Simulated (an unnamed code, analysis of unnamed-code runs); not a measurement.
# Migration in Li9S3N (Pm-3m): H transfer from N to Li, charge 0, part 3 of 3

Wanted: path and barrier of a jump of H in Li9S3N (Pm-3m) at charge 0. The case: H transfer from N to Li, in a cell of 104 host atoms with 1 H put in.

unnamed code; plane-wave PAW DFT, PBEsol; nudged elastic band between two relaxed defect structures.

So far, barrier forward (eV): step 4 (nudged elastic band, charge 0, PBEsol) 0.472; step 6 (barrier from single points, PBEsol, denser k-mesh) 0.470; step 8 (barrier from single points, LDA, LDA PBEsol, analysis of unnamed-code runs) 0.507.

## (9) Single point at the top of the path, PBEsol

A single point at the top of the band gives the levels near the gap and the populations there.

This step: plane-wave PAW DFT, PBEsol; single point of a defect supercell on a structure of the PBEsol path.

The input, q0_M1.top.probe/input.yaml:

```yaml
crystal:
  lattice:
    - [10.90945599, 0.0, 0.0]
    - [0.0, 10.90945599, 0.0]
    - [0.0, 0.0, 10.90945599]
  atoms:
    - { symbol: Li, position: [0.39192735, 0.10806864, 0.39215864] }
    - { symbol: Li, position: [0.10834353, 0.10803972, 0.10859246] }
    - { symbol: Li, position: [0.38738704, 0.38771411, 0.38821401] }
    - { symbol: Li, position: [0.10854843, 0.39157938, 0.10833823] }
    - { symbol: Li, position: [0.39206249, 0.10810248, 0.10865592] }
    - { symbol: Li, position: [0.39191786, 0.3915982, 0.10863433] }
    - { symbol: Li, position: [0.24795382, 0.24698884, 0.24758993] }
    - { symbol: Li, position: [0.11299952, 0.39229347, 0.39286597] }
    - { symbol: Li, position: [0.10853513, 0.10774929, 0.39213718] }
    - { symbol: S, position: [0.25023296, 0.24894259, 0.00054725] }
    - { symbol: S, position: [0.00078889, 0.24984785, 0.25041442] }
    - { symbol: S, position: [0.25023261, -1.973e-05, 0.24949425] }
    - { symbol: "N", position: [-7.56e-05, -5.476e-05, 0.00049973] }
    - { symbol: Li, position: [0.39220753, 0.10831419, 0.89240352] }
    - { symbol: Li, position: [0.10857747, 0.10781445, 0.6088556] }
    - { symbol: Li, position: [0.39176347, 0.39139083, 0.89262383] }
    - { symbol: Li, position: [0.11271551, 0.39198561, 0.60819557] }
    - { symbol: Li, position: [0.39172504, 0.107747, 0.6089674] }
    - { symbol: Li, position: [0.38746472, 0.38791647, 0.61285341] }
    - { symbol: Li, position: [0.24805111, 0.2472164, 0.75321707] }
    - { symbol: Li, position: [0.10860067, 0.39159825, 0.89272073] }
    - { symbol: Li, position: [0.10824866, 0.10794511, 0.89220218] }
    - { symbol: S, position: [0.25016072, 0.24502233, 0.50062598] }
    - { symbol: S, position: [0.00064545, 0.24981964, 0.75064017] }
    - { symbol: S, position: [0.25022063, -0.00011652, 0.75148538] }
    - { symbol: "N", position: [-0.00055068, -5.414e-05, 0.50050305] }
    - { symbol: Li, position: [0.38750058, 0.61236823, 0.38840746] }
    - { symbol: Li, position: [0.10857751, 0.60830485, 0.10838861] }
    - { symbol: Li, position: [0.39175817, 0.89205727, 0.39194202] }
    - { symbol: Li, position: [0.10824438, 0.89165207, 0.10849805] }
    - { symbol: Li, position: [0.39171685, 0.60841836, 0.1083069] }
    - { symbol: Li, position: [0.39220614, 0.8918564, 0.10885729] }
    - { symbol: Li, position: [0.24802302, 0.75267907, 0.24775571] }
    - { symbol: Li, position: [0.10859913, 0.89213796, 0.39215414] }
    - { symbol: Li, position: [0.11266039, 0.60762936, 0.39254842] }
    - { symbol: S, position: [0.2502195, 0.75093734, 0.00044718] }
    - { symbol: S, position: [0.00063933, 0.75008143, 0.25037687] }
    - { symbol: S, position: [0.25016798, 0.5000944, 0.24564636] }
    - { symbol: "N", position: [-0.00055123, 0.49994161, 0.00053369] }
    - { symbol: Li, position: [0.39185321, 0.60853822, 0.89267658] }
    - { symbol: Li, position: [0.11308113, 0.60759199, 0.6081631] }
    - { symbol: Li, position: [0.39217021, 0.89168672, 0.89223744] }
    - { symbol: Li, position: [0.10845228, 0.89177666, 0.60858122] }
    - { symbol: Li, position: [0.38737312, 0.61228214, 0.61277366] }
    - { symbol: Li, position: [0.39184122, 0.8921132, 0.60909756] }
    - { symbol: Li, position: [0.24788808, 0.75287981, 0.75347513] }
    - { symbol: Li, position: [0.10842896, 0.89194084, 0.89249572] }
    - { symbol: Li, position: [0.10844527, 0.60801508, 0.89236081] }
    - { symbol: S, position: [0.25010335, 0.75484082, 0.50030548] }
    - { symbol: S, position: [0.00076644, 0.75003711, 0.75060461] }
    - { symbol: S, position: [0.2501, 0.4997694, 0.7554692] }
    - { symbol: "N", position: [0.00200245, 0.49995199, 0.50052503] }
    - { symbol: Li, position: [0.89193424, 0.10856234, 0.39219968] }
    - { symbol: Li, position: [0.60924798, 0.10834799, 0.10889651] }
    - { symbol: Li, position: [0.89390176, 0.3915773, 0.39214973] }
    - { symbol: Li, position: [0.60915313, 0.39130907, 0.10871756] }
    - { symbol: Li, position: [0.89174568, 0.10824706, 0.10880522] }
    - { symbol: Li, position: [0.89193801, 0.39163447, 0.10913866] }
    - { symbol: Li, position: [0.75201847, 0.24930741, 0.24986173] }
    - { symbol: Li, position: [0.61006495, 0.38930122, 0.38986883] }
    - { symbol: Li, position: [0.60915145, 0.10814802, 0.3918664] }
    - { symbol: S, position: [0.75056723, 0.24977639, 0.00053124] }
    - { symbol: S, position: [0.50060926, 0.24963049, 0.25018778] }
    - { symbol: S, position: [0.75056361, -3.028e-05, 0.25033347] }
    - { symbol: "N", position: [0.50084292, -6.349e-05, 0.00048299] }
    - { symbol: Li, position: [0.89197047, 0.10850301, 0.89223736] }
    - { symbol: Li, position: [0.60929772, 0.10823938, 0.60897874] }
    - { symbol: Li, position: [0.89166705, 0.39156714, 0.89217803] }
    - { symbol: Li, position: [0.6097795, 0.38907446, 0.61094771] }
    - { symbol: Li, position: [0.89163389, 0.108261, 0.60884433] }
    - { symbol: Li, position: [0.89403741, 0.39168639, 0.60907631] }
    - { symbol: Li, position: [0.75200272, 0.24937129, 0.75110973] }
    - { symbol: Li, position: [0.60933524, 0.39152204, 0.89225685] }
    - { symbol: Li, position: [0.60912161, 0.10821427, 0.89191386] }
    - { symbol: S, position: [0.75043693, 0.25015592, 0.50051109] }
    - { symbol: S, position: [0.50060771, 0.24960979, 0.75081109] }
    - { symbol: S, position: [0.75055779, -9.049e-05, 0.75066373] }
    - { symbol: "N", position: [0.50110355, -6.803e-05, 0.50049091] }
    - { symbol: Li, position: [0.89401922, 0.60850338, 0.39225813] }
    - { symbol: Li, position: [0.60929753, 0.60841731, 0.10881124] }
    - { symbol: Li, position: [0.89165948, 0.89160435, 0.3921274] }
    - { symbol: Li, position: [0.60911665, 0.89137253, 0.1087626] }
    - { symbol: Li, position: [0.89162523, 0.60827837, 0.10883717] }
    - { symbol: Li, position: [0.89197241, 0.89168111, 0.10906121] }
    - { symbol: Li, position: [0.75200056, 0.75056106, 0.24991457] }
    - { symbol: Li, position: [0.60933663, 0.89168543, 0.39208515] }
    - { symbol: Li, position: [0.60978923, 0.61040997, 0.38961642] }
    - { symbol: S, position: [0.75055554, 0.75010809, 0.00047516] }
    - { symbol: S, position: [0.5006099, 0.75027496, 0.25014502] }
    - { symbol: S, position: [0.75043448, 0.49994742, 0.2507267] }
    - { symbol: "N", position: [0.50110534, 0.49993409, 0.00050594] }
    - { symbol: Li, position: [0.89184837, 0.60852364, 0.89225696] }
    - { symbol: Li, position: [0.61010865, 0.61049236, 0.61105549] }
    - { symbol: Li, position: [0.89182826, 0.89155146, 0.89210929] }
    - { symbol: Li, position: [0.6090813, 0.89141572, 0.60884861] }
    - { symbol: Li, position: [0.89396129, 0.60829206, 0.60886308] }
    - { symbol: Li, position: [0.89184836, 0.89167846, 0.60908586] }
    - { symbol: Li, position: [0.75196736, 0.75055147, 0.75111062] }
    - { symbol: Li, position: [0.60935008, 0.89160825, 0.89216267] }
    - { symbol: Li, position: [0.60908498, 0.60828973, 0.8919905] }
    - { symbol: S, position: [0.75041816, 0.74972215, 0.50048628] }
    - { symbol: S, position: [0.50063901, 0.75023062, 0.75078955] }
    - { symbol: S, position: [0.75041734, 0.49992522, 0.75028954] }
    - { symbol: "N", position: [0.5055956, 0.49986453, 0.50037143] }
    - { symbol: H, position: [0.35378614, 0.50000969, 0.50073321] }
basis:
  ecutwfc: 420
  xc_grid: 2
hamiltonian:
  xc: pbesol
kpoints:
  mp_grid: { grid: [1, 1, 1], shift: [0.25, 0.25, 0.25] }
magnetization:
  spin_polarized: true
  initial_magnetization: 1
  spin_locking: { lock_magnetization: hard }
scf:
  occupations: { method: fixed }
  max_iter: 120
output:
  forces: true
  eigenvalues: true
  eigenstates: { localisation: true }
  populations: true
  write_density: true
  write_potential: true
  volumetric_format: npy
  elf: true
checkpoint:
  write: "../q0_M1.top.probe.run"
  compress: false
  write_wavefunctions: false
  write_every: 100000
```

Started as:

```sh
dft run input.yaml --threads 32 --pin off --max-ram 84787MiB --backend cuda --events-out ev --progress --plain --runs-dir out --max-vram 78GiB
```

It took 2.5 s on 1 × NVIDIA GB200 with 32 threads of Arm Neoverse V2, shared host; peak memory 1.5 GiB.

Numbers from this step:

| Quantity | Value |
| --- | --- |
| free energy | -39006.0573 eV |
| total moment | 1 μB |
| integral of the absolute spin density | 1.080 μB |
| spin contamination | 0.002648 |

From eigenstates.tsv, first k-point; energies on the run's zero. The participation number counts the atoms that a state is spread over, of 105; bands count from 0.

```tsv
spin	band	energy (eV)	occupation	participation	largest share on	share
down	194	3.477	1.00	12.0	N52	0.21
down	195	3.507	1.00	18.2	N78	0.12
down	196	3.521	1.00	13.7	N65	0.19
down	197	3.532	1.00	11.3	N26	0.18
down	198	3.617	1.00	19.3	N52	0.13
down	199	3.623	1.00	20.5	N52	0.12
down	200	5.986	0.00	9.2	H105	0.23
down	201	6.642	0.00	91.9	Li69	0.01
down	202	6.876	0.00	87.8	N104	0.04
down	203	7.109	0.00	67.3	Li7	0.03
down	204	7.507	0.00	98.9	N13	0.02
up	195	3.505	1.00	18.2	N78	0.12
up	196	3.517	1.00	13.3	N65	0.20
up	197	3.530	1.00	11.1	N26	0.18
up	198	3.612	1.00	19.5	N52	0.12
up	199	3.619	1.00	19.9	N52	0.12
up	200	5.154	1.00	6.1	N104	0.28
up	201	6.641	0.00	91.9	Li14	0.01
up	202	6.796	0.00	94.6	N104	0.02
up	203	7.073	0.00	59.8	Li46	0.04
up	204	7.477	0.00	97.7	Li60	0.02
up	205	7.512	0.00	99.4	N78	0.01
```

Under PBEsol at one point at (¼, ¼, ¼), the highest filled state is spin up, spread over 6 of 105 atoms, and the lowest empty one, 0.83 eV above it, is spin down, spread over 9 of 105 atoms.

The largest moments in the atoms' spheres: N104 0.23, H105 0.16, S23 0.01, S38 0.01, S51 0.01, S49 0.01 μB.

## (10) Results

```json
{
  "barrier forward": "0.47 eV",
  "barrier backward": "0.03 eV",
  "end less start": "0.44 eV",
  "hop length": "1.02 Å",
  "band iterations, as the log counts them": "7",
  "barrier from single points, PBEsol, denser k-mesh": "0.47 eV",
  "barrier from single points, LDA": "0.51 eV"
}
```

What this shows: The top of the band lies 0.47 eV above the start and 0.03 eV above the end. The ends differ by 0.44 eV, so they aren't like places or like states; the smaller barrier is only the way out of the higher one. For hydrogen, zero-point energy and tunnelling change the rate much, so no rate follows from this barrier alone. Across functionals on this path (PBEsol 0.472 and LDA 0.507 eV) the forward values spread by 0.035 eV. The order of the top as a saddle was not checked for all atoms, so a bent path could be lower. What this leaves open: one k-point off the zone centre stands for the whole zone; PBEsol makes the gap too small and tends to spread out bound carriers.

[Logs are printed without paths, hosts, clocks, repeated set-up lines and the standing remarks that a program may print on its own settings, such as how far it seeks lower states.]

[Hosts, paths, dates, database ids (printed as entryN), source tags and the programs' standing remarks are cut or masked in the printed files.]
